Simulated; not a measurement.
# The substitutional impurity Ge_Sn in SnO2 (P4_2/mnm) at charge −1, part 2 of 2

Wanted: the geometry of Ge_Sn at charge −1 in SnO2 (P4_2/mnm), and the states that it brings. We take a cell of 72 host atoms with 1 Sn taken out and 1 Ge put in.

Plane-wave PAW DFT, r2SCAN; relaxation and single points of a defect supercell at fixed charge in a uniform background.

So far: Set-up; Relaxation, r2SCAN.

**3. Levels and charges at this geometry**

Level of this step: plane-wave PAW DFT, r2SCAN; single point of a charged defect supercell on the structure relaxed with r2SCAN; PAW set soft_1.

Defect states can disperse in a cell of this size, so the energy is taken again at a 2×2×2 shifted mesh, on the relaxed structure. This run also reports how far each state near the gap is spread, and the spin density at the nuclei.

The sampling is now a 2×2×2 shifted mesh.

Input file qm1_M1.point/input.yaml:

```yaml
crystal:
  checkpoint: "../qm1_M1.relax.run"
  host: checkpoint
total_charge: -1
basis:
  ecutwfc: 500
  xc_grid: 2
hamiltonian:
  xc: r2scan
  pseudopotentials: { kind: paw, paw: { folder: soft_1 } }
kpoints:
  mp_grid: { grid: [2, 2, 2], shift: [0.5, 0.5, 0.5] }
magnetization:
  spin_polarized: true
  initial_magnetization: 1
  spin_locking: { lock_magnetization: hard }
scf:
  occupations: { method: fermi_dirac, width: 0.01 }
  max_iter: 60
output:
  forces: true
  eigenvalues: true
  charged_corrections:
    epsilon: [4.6, 4.6, 4.91]
    static_epsilon: [13.48, 13.48, 10.42]
    defect_position: [0.5, 0.5, 0.666667]
  eigenstates: { localisation: true }
  populations: true
  efg: {}
  band_densities: [{ bands: [v1, v1] }, { bands: [c1, c1] }]
  write_density: true
  write_potential: true
  volumetric_format: npy
  elf: true
checkpoint:
  read: "../qm1_M1.relax.run"
  write: "../qm1_M1.point.run"
  compress: false
  write_wavefunctions: false
  write_every: 100000
```

On the command line:

```sh
$ dft run input.yaml --threads 4 --pin off --max-ram 15073MiB --backend cpu --events-out ev --progress --plain --runs-dir out
```

Numbers of over 12 decimals in the logs are rounded to 6 here.

The program printed:

```text
[...]
crystal.checkpoint: the structure is that of <dir>, a `relax` run, at its step 5: its result, under r2scan at a charge of -1 e; 72 atoms read, 0 with a starting moment; crystal.structure_sha256 for this input is
Sn: output.efg is read without spin–orbit coupling, which moves field gradients at and beside such atoms by some per cent and up to a factor of two; PAW files take it under magnetization.noncollinear and magnetization.spin_orbit
[...]
Crystal: 72 atoms, lattice volume = 869.415 Å³
Basis set: ecut = 500 eV, 22119 PW (Γ), exchange–correlation on 144×144×144 points (8 copies of the dense FFT grid, shifted against one another)
Bands: 385, of which v1, the nominal top of the filled ones, is band 313 counted from 1 (312 counted from 0)
Symmetry: 1 space group operations
[...]
k-points: 4 of 8 (time reversal used)
[...]
Stability of the state it starts from, as read at its close in the collinear treatment: not read, because the mixer in use, unlike msr1, does not test its closes by its own steps (another_mixer); its run was given moments
Starting moments: Σ|m| = 1 μB on 72 of 72 sites; this step starts from the density that it was given
[...]
SCF iter   8: F=-170482.754126 eV  HF=-170482.754126 eV  |F-HF|=3.04e-8  |Δ(HF+E_count)|=   1.12e-8  Δρ=1.10e-6 (↑1.02e-6 ↓1.10e-6)  dr2=1.87e-8  dr2_τ=3.04e-10  dr2_m=1.39e-10  M=1.000 μB ∫|m|=1.059 μB  ethr=9.08e-12  ⟨swp⟩=7.5  Hψ=15804  notcnv=0
SCF 1 converged in 8 iterations: F = -170482.754126 eV  dr2 = 1.87e-8
[...]
this state was not tested for a lower state beside it, because the mixer in use, unlike msr1, does not test its closes by its own steps (another_mixer; see scf.mixing.algorithm and scf.lower_state_search)
SCF converged after 8 iterations
Magnetization: 1.0000 μB (313.0000 up, 312.0000 down)
Absolute magnetization: 1.0362 μB (∫|ρ↑−ρ↓|, with the PAW one-centre terms)
[...]
Per-site moments (μB) at R_I (Å): [(0.00768058, 0.849110), (0.00767771, 0.852344), (0.00846941, 0.849110), [... 69 left out ...]
Free energy (F): -170482.754126 eV
[...]
Internal energy: -170482.754126 eV  (E = F + TS)
E sigma→0 (E₀):  -170482.754126 eV
Fermi energy:    11.570073 (↑ 12.296089, ↓ 10.146798) eV
[...]
--- Forces (eV/Å), atoms counted from 1 ---
  atom   1  Sn    -0.00171173    -0.00375499     0.00161745
  atom   2  Sn    -0.00137489    -0.00091246    -0.00477141
  [... 15 atoms left out ...]
  atom  18  O      0.00113793    -0.00062024    -0.01605341
  [... 9 atoms left out ...]
  atom  28  O     -0.01186437     0.00844687    -0.00269923
  [... 5 atoms left out ...]
  atom  34  O     -0.01085471     0.00657371     0.00120472
  [... 1 atom left out ...]
  atom  36  O     -0.00433285    -0.00657539    -0.01465223
  [... 8 atoms left out ...]
  atom  45  O      0.00941567    -0.00943345    -0.00045882
  [... 5 atoms left out ...]
  atom  51  O      0.01133570    -0.01100922     0.00207799
  [... 4 atoms left out ...]
  atom  56  Sn     0.00229784     0.00192495    -0.00719917
  [... 5 atoms left out ...]
  atom  62  Sn     0.00220189     0.00424468     0.00446250
  [... 5 atoms left out ...]
  atom  68  Ge     0.00183492     0.00152803     0.00126205
  [... 2 atoms left out ...]
  atom  71  O     -0.00074108     0.00086527     0.01730091
  [... 1 atom left out ...]
  max |Σ_I F_I| component: 4.58e-4 eV/Å
--- PAW observables at the nuclei: V_zz in 10²¹ V/m², potentials from the cell's mean, atoms counted from 1 ---
  [... 34 lines on atoms farther from the defect left out ...]
  atom  18  O  V_zz =   -11.682589   η = 0.3952   by run symmetry: allowed
            electrostatic potential = -626.883582 V   contact ρ = 2156.023788 e/Å³   contact ρ_s (e/Å³): all electrons +0.466339, valence +0.457056
  [... 18 lines on atoms farther from the defect left out ...]
  atom  28  O  V_zz =   -11.555118   η = 0.3280   by run symmetry: allowed
[...]
atom  34  O  V_zz =   -11.555705   η = 0.3275   by run symmetry: allowed
[...]
atom  36  O  V_zz =   -10.668967   η = 0.1279   by run symmetry: allowed
[...]
atom  45  O  V_zz =   -11.555371   η = 0.3273   by run symmetry: allowed
[...]
atom  51  O  V_zz =   -11.555440   η = 0.3277   by run symmetry: allowed
[...]
atom  56  Sn V_zz =    +8.799277   η = 0.0857   by run symmetry: allowed
[...]
atom  62  Sn V_zz =    +8.806335   η = 0.0834   by run symmetry: allowed
[...]
atom  68  Ge V_zz =    -2.111983   η = 0.5764   by run symmetry: allowed
[...]
atom  71  O  V_zz =   -11.680960   η = 0.3946   by run symmetry: allowed
[...]
F Makov-Payne    = n/a  (the rows are of the electrons' constant alone; dft place-levels tells what screens the charge)
[...]
--- Band table (eV; the first three rows and the last of 8) ---
[...]
[... further k-points left out ...]
--- Löwdin populations: 72 sites ---
  site symbol       q [e]    m [muB]
     0     Sn     12.1736     0.0246
     1     Sn     12.1794     0.0243
  [... 15 atoms left out ...]
    17      O      6.8056     0.0085
  [... 9 atoms left out ...]
    27      O      6.8059     0.0089
  [... 5 atoms left out ...]
    33      O      6.8059     0.0089
  [... 1 atom left out ...]
    35      O      6.8673     0.0079
  [... 8 atoms left out ...]
    44      O      6.8059     0.0089
  [... 5 atoms left out ...]
    50      O      6.8059     0.0089
  [... 4 atoms left out ...]
    55     Sn     12.1827     0.0272
  [... 5 atoms left out ...]
    61     Sn     12.1827     0.0272
  [... 5 atoms left out ...]
    67     Ge     12.5459     0.0276
  [... 2 atoms left out ...]
    70      O      6.8057     0.0085
  [... 1 atom left out ...]
  spilling = 0.005036 (of n_electrons = 625.000000)
--- Band densities, each state counted as filled ---
  window                                       electrons  max residual (eV)  cut levels
  bands: [v1, v1]                    1.000000 + 1.000000             2.3e-4           0
  bands: [c1, c1]                    1.000000 + 1.000000             5.9e-5           0
```

Elapsed: 7.7 min, on 4 threads of Arm Neoverse V1, shared host; peak memory 8 GiB; 30 min of CPU time.

Under r2SCAN at a 2×2×2 shifted mesh the largest force component on this structure is 0.02 eV/Å.

States next to the filling edge at the first k-point, on the run's own zero (eigenstates.tsv). The participation number counts the atoms that a state is spread over, of 72; bands count from 0.

| spin | band | energy (eV) | occupation | participation | largest share on | share |
| --- | --- | --- | --- | --- | --- | --- |
| down | 306 | 8.229 | 1.00 | 39.4 | O22 | 0.04 |
| down | 307 | 8.255 | 1.00 | 29.2 | O60 | 0.08 |
| down | 308 | 8.310 | 1.00 | 34.1 | O35 | 0.06 |
| down | 309 | 8.336 | 1.00 | 33.7 | O39 | 0.06 |
| down | 310 | 8.432 | 1.00 | 19.1 | O71 | 0.13 |
| down | 311 | 8.700 | 1.00 | 35.8 | O71 | 0.06 |
| down | 312 | 11.596 | 0.00 | 69.4 | Ge68 | 0.02 |
| down | 313 | 13.091 | 0.00 | 45.5 | Sn56 | 0.04 |
| down | 314 | 13.159 | 0.00 | 47.9 | Sn26 | 0.04 |
| down | 315 | 13.347 | 0.00 | 69.8 | Ge68 | 0.02 |
| down | 316 | 13.865 | 0.00 | 60.9 | Sn19 | 0.03 |
| up | 307 | 8.238 | 1.00 | 29.1 | O60 | 0.08 |
| up | 308 | 8.292 | 1.00 | 34.0 | O35 | 0.06 |
| up | 309 | 8.318 | 1.00 | 33.8 | O39 | 0.06 |
| up | 310 | 8.414 | 1.00 | 19.1 | O71 | 0.13 |
| up | 311 | 8.681 | 1.00 | 35.9 | O71 | 0.06 |
| up | 312 | 11.548 | 1.00 | 69.4 | Ge68 | 0.02 |
| up | 313 | 13.042 | 0.00 | 45.5 | Sn56 | 0.04 |
| up | 314 | 13.114 | 0.00 | 47.9 | Sn26 | 0.04 |
| up | 315 | 13.302 | 0.00 | 69.8 | Ge68 | 0.02 |
| up | 316 | 13.819 | 0.00 | 60.9 | Sn19 | 0.03 |
| up | 317 | 14.120 | 0.00 | 40.0 | Sn14 | 0.05 |

Under r2SCAN at the first k-point of a 2×2×2 shifted mesh, the highest filled state is spin up, spread over 69 of 72 atoms, and the lowest empty one, 0.05 eV above it, is spin down, spread over 69 of 72 atoms.

Löwdin populations of the atoms near the centre, and their excess over far atoms of the same element, which can also hold differences between inequivalent host sites (the log counts sites from 0):

| atom | distance from the centre (Å) | electrons | excess |
| --- | --- | --- | --- |
| Ge68 | 0.01 | 12.546 | - |
| O28 | 1.94 | 6.806 | -0.061 |
| O34 | 1.94 | 6.806 | -0.061 |
| O45 | 1.94 | 6.806 | -0.061 |
| O51 | 1.95 | 6.806 | -0.061 |
| O71 | 1.95 | 6.806 | -0.062 |
| O18 | 1.95 | 6.806 | -0.062 |
| Sn62 | 3.16 | 12.183 | 0.008 |

The atoms' spheres hold 0.60 of the 1 μB, none over 0.02 μB.

Isotropic hyperfine couplings from the contact spin densities (Fermi contact term with core polarisation, no dipolar part), the largest:

| atom | isotope | distance from the centre (Å) | contact spin density (e/Å³) | A (MHz) |
| --- | --- | --- | --- | --- |
| Sn56 | 119Sn | 3.17 | 5.87 | -1458.4 |
| Sn62 | 119Sn | 3.16 | 5.87 | -1458.4 |
| Sn14 | 119Sn | 6.72 | 5.86 | -1455.4 |
| Sn49 | 119Sn | 3.70 | 5.42 | -1345.5 |
| Sn43 | 119Sn | 3.70 | 5.42 | -1345.4 |
| Sn31 | 119Sn | 3.69 | 5.42 | -1345.1 |
| Sn25 | 119Sn | 3.69 | 5.42 | -1345.1 |
| Sn37 | 119Sn | 5.86 | 5.32 | -1320.4 |
| Sn19 | 119Sn | 5.85 | 5.32 | -1320.2 |
| Sn1 | 119Sn | 5.87 | 5.30 | -1317.0 |

Spin density in the ab plane at fractional z = 0.667, through the centre, with atoms of Sn and O and Ge within 0.45 Å of it.

Ten even steps from '_' (-2.31 × 1e-2 e/Å³) to '@' (2.14 × 1e-2 e/Å³), each cell a mean:
```
==++**++++++++++++++++++++====++++++++++++++++++++++==
++**++++++++++++++++++++++++++++++++++++++++++++++++++
++++++++++++++++****++++++++++++++++++++++++****++++++
++++++++++++++++##@@##++++++++++++++++++++**@@%%**++++
++++++++++++++++**##**++++++++++++++++++++++####++++++
++++++++++++++++++++++++++++++++++++++++++++++++++++++
++++++++++++++++++++++++++++++++++++++++++++++++++++++
++++++##@@##++++++++++++++++++++**%%##++++++++++++++++
++++++**%%##++++++++++++++++++++**@@%%++++++++++++++++
++++++++++++++++++++++++******++++****++++++++++++++++
++++++++++++++++++++++**********++++++++++++++++++++++
==++++++++++++++++++++**++__::****++++++++++++++++++==
==++++++++++++++++++++****--==****++++++++++++++++++++
++++++++++++++++++++++++********++++++++++++++++++++++
++++++++++++++++**##**++++++++++++++++++++++****++++++
++++++++++++++++**@@%%++++++++++++++++++++**@@%%**++++
++++++++++++++++++****++++++++++++++++++++++####++++++
++++++++++++++++++++++++++++++++++++++++++++++++++++++
++++++++**++++++++++++++++++++++++++++++++++++++++++++
++++++**@@%%++++++++++++++++++++++%%%%**++++++++++++++
++++++**%%##++++++++++++++++++++++##%%**++++++++++++++
**++++++++++++++++++++++++++++++++++++++++++++++++++**
++++++++++++++++++++++++++++++++++++++++++++++++++**++
==++++++++++++++++++++++++====++++++++++++++++++++++==
```
Columns run along a (9.5 Å), rows up along b (9.5 Å). Atoms in or near the plane, at fractional coordinates: Sn at (0.00, 0.00), O at (0.16, 0.15), O at (0.36, 0.35), Sn at (0.00, 0.50), O at (0.15, 0.65), O at (0.35, 0.85), Sn at (0.50, 0.00), O at (0.65, 0.15), O at (0.85, 0.35), Ge at (0.50, 0.50), O at (0.64, 0.64), O at (0.84, 0.84).

Electrostatic potential energy in the ab plane at fractional z = 0.667, through the centre, with atoms of Sn and O and Ge within 0.45 Å of it. With pseudopotentials it is smooth inside the atoms' cores, unlike the true potential.

Ten even steps from '_' (-28 eV) to '@' (16 eV), each cell a mean:
```
@@==::##@@@@@@@@@@@@##--==@@##::==%%@@@@@@@@@@%%++::##
::::++%%@@@@@@@@@@####++::::::--##%%@@@@@@@@%%####==::
**##%%@@@@@@@@%%--__..**##****##%%@@@@@@@@**....==##**
%%@@@@@@@@@@@@##______++@@@@%%@@@@@@@@@@%%--____::%%@@
@@@@@@@@@@@@%%%%--..--%%@@@@@@@@@@@@@@%%%%++....++@@@@
@@@@@@@@@@%%%%%%%%%%@@@@@@@@@@@@@@@@%%%%%%%%%%%%@@@@@@
@@@@@@**==**%%%%%%@@@@@@@@@@@@@@%%**##%%%%%%@@@@@@@@@@
@@@@**____..##%%@@@@@@@@@@@@@@%%--____**%%@@@@@@@@@@@@
%%%%++____..##@@@@@@@@@@%%%%%%##..____++@@@@@@@@@@%%%%
--++**==--**@@@@@@@@@@%%**++++##==..--%%@@@@@@@@%%**==
++::==##@@@@@@@@@@@@%%++------==##%%@@@@@@@@@@%%**::--
@@**::**@@@@@@@@@@@@##==--++==--**%%@@@@@@@@@@%%==--@@
@@==::##%%@@@@@@@@@@%%++--====--**%%@@@@@@@@@@%%++::##
::::++%%@@@@@@@@@@******==----++%%@@@@@@@@@@%%####==::
**##%%%%@@@@@@@@--____==%%####%%@@@@@@@@@@##..__--##**
%%@@@@@@@@@@@@%%::____==@@@@@@@@@@@@@@@@%%==____..##@@
@@@@@@@@@@@@%%%%++::--##@@@@@@@@@@@@@@%%%%**....==@@@@
@@@@@@@@@@%%%%%%%%%%@@@@@@@@@@@@@@@@%%%%%%%%%%%%@@@@@@
@@@@@@**==**%%%%%%@@@@@@@@@@@@@@%%++++##%%%%@@@@@@@@@@
@@@@##..____**@@@@@@@@@@@@@@@@@@--____==%%@@@@@@@@@@@@
%%%%**____..##@@@@@@@@%%%%%%%%%%::____--%%@@@@@@@@%%%%
--++##++--**@@@@@@@@%%##++--==****----%%@@@@@@@@%%**==
++::==##@@@@@@@@@@@@##==::++==::**%%@@@@@@@@@@%%**::--
@@**::**@@@@@@@@@@%%**::**@@@@--==%%@@@@@@@@@@%%==--@@
```
Columns run along a (9.5 Å; values clipped at the 3rd and 97th percentile), rows up along b (9.5 Å). Atoms in or near the plane, at fractional coordinates: Sn at (0.00, 0.00), O at (0.16, 0.15), O at (0.36, 0.35), Sn at (0.00, 0.50), O at (0.15, 0.65), O at (0.35, 0.85), Sn at (0.50, 0.00), O at (0.65, 0.15), O at (0.85, 0.35), Ge at (0.50, 0.50), O at (0.64, 0.64), O at (0.84, 0.84).

ELF in the ab plane at fractional z = 0.667, through the centre, with atoms of Sn and O and Ge within 0.45 Å of it. It is the smooth field of the valence electrons, not physical close to the nuclei.

Values, 13 rows by 16 columns, each cell a mean:
```
0.08 0.16 0.07 0.04 0.37 0.55 0.33 0.10 0.08 0.16 0.06 0.04 0.33 0.51 0.31 0.11
0.12 0.08 0.03 0.15 0.75 0.65 0.75 0.34 0.12 0.08 0.03 0.16 0.75 0.66 0.75 0.32
0.03 0.08 0.15 0.11 0.51 0.70 0.79 0.37 0.03 0.07 0.10 0.12 0.56 0.69 0.80 0.38
0.16 0.69 0.74 0.53 0.15 0.24 0.21 0.04 0.16 0.66 0.71 0.42 0.14 0.29 0.26 0.05
0.24 0.76 0.57 0.78 0.31 0.03 0.04 0.07 0.29 0.79 0.56 0.77 0.27 0.03 0.04 0.07
0.11 0.33 0.64 0.59 0.13 0.03 0.14 0.20 0.21 0.53 0.71 0.64 0.14 0.04 0.12 0.14
0.01 0.15 0.10 0.05 0.09 0.22 0.25 0.14 0.15 0.21 0.12 0.05 0.07 0.18 0.17 0.05
0.14 0.13 0.05 0.07 0.62 0.77 0.72 0.36 0.19 0.15 0.05 0.07 0.60 0.76 0.60 0.21
0.06 0.04 0.04 0.10 0.62 0.63 0.76 0.52 0.06 0.03 0.03 0.12 0.69 0.59 0.77 0.47
0.05 0.35 0.51 0.29 0.18 0.50 0.57 0.22 0.04 0.30 0.45 0.24 0.25 0.60 0.62 0.23
0.21 0.78 0.64 0.72 0.30 0.05 0.04 0.03 0.22 0.78 0.65 0.71 0.26 0.05 0.05 0.03
0.17 0.56 0.73 0.79 0.31 0.03 0.08 0.14 0.18 0.59 0.71 0.80 0.31 0.03 0.08 0.14
0.03 0.17 0.30 0.26 0.05 0.05 0.15 0.07 0.03 0.18 0.33 0.30 0.05 0.05 0.15 0.07
```
Columns run along a (9.5 Å), rows up along b (9.5 Å). Atoms in or near the plane, at fractional coordinates: Sn at (0.00, 0.00), O at (0.16, 0.15), O at (0.36, 0.35), Sn at (0.00, 0.50), O at (0.15, 0.65), O at (0.35, 0.85), Sn at (0.50, 0.00), O at (0.65, 0.15), O at (0.85, 0.35), Ge at (0.50, 0.50), O at (0.64, 0.64), O at (0.84, 0.84).

From the caveats of place-levels on the r2SCAN run of this state at a 2×2×2 shifted mesh, each cut to its opening words:

- charge −1 (1 μB): it parts from the run at its places by a charge that spreads by about 4.6 Å along one vector (1.7 Å or more is wide), by its potential at epsilon [4.6, 4.6, [...]
- charge −1 (1 μB): a band-filling correction moves a carrier to the host's band edge, which changes its energy by -1.045 eV
- charge −1 (1 μB): its alignment with the host at atomic sites is doubtful: the mean over the far sites moves by -0.0535 eV from their farther parts to their nearer, more than [...]
- charge −1 (1 μB): flagged: stability check not made

**4. What came out**

```yaml
charge: −1
total_moment: 1.00 μB, locked in the input
energy_gained_in_the_first_finished_relaxation_of_this_state_as_set_up: 2.29 eV, from the randomly displaced start
largest_displacement_from_the_ideal_sites: 0.13 Å
neighbours_of_ge68: O 1.94, O 1.94, O 1.94, O 1.94, O 1.95, O 1.95 Å
move_of_ge68_off_its_site: 0.00 Å
highest_filled_state_at_the_first_k_point: spin up, spread over 69 of 72 atoms
lowest_empty_state_at_the_first_k_point: 0.05 eV above it, spin down, spread over 69 of 72 atoms
```

In words: At charge −1 the cell relaxes by 2.29 eV from its start (a figure that depends in part on that start) in its first finished relaxation; after the last one (r2SCAN) atoms stand up to 0.13 Å from the ideal sites; at the first k-point the highest filled state is spread over 69 of 72 atoms and the lowest empty one lies 0.05 eV above it. place-levels (r2SCAN) holds charge −1 at 1 μB, and puts (0/−1) at 1.81 eV (with band filling) above the valence top, with a gap of 1.80 eV. The energy fell by 2.295 eV from the randomly displaced start; against the sites as typed, O51 ends farthest off, by 0.13 Å, once the mean shift is taken out. Against a neutral run at the same places, place-levels reads the difference in charge as wide (4.64 Å where it is widest against the cell, wide from 1.66 Å); the carrier so read can be that of either run. Under r2SCAN at a 2×2×2 shifted mesh, the place-levels run that reads this state adds a band-filling term of -1.04 eV, which it does where it finds carriers beyond a band edge of the host. Under r2SCAN the spin or a carrier reads as spread out; as far as it is, those hyperfine couplings shrink as the cell grows and aren't those of a centre alone. Limits: r2SCAN makes the gap too small and tends to spread out bound carriers; spin–orbit coupling, which can matter with heavy atoms, is left out.

[Logs are printed without paths, hosts, clocks, repeated set-up lines and the standing remarks that a program may print on its own settings, such as how far it seeks lower states.]

[Hosts, paths, dates, database ids (printed as entryN), source tags and the programs' standing remarks are cut or masked in the printed files.]

[A defect's name tells the site on which it was built; relaxed atoms can leave that site.]

[For some hosts the program warned that the k-mesh of the response run may be too coarse for force constants and the static dielectric constant; such warnings are not shown here.]
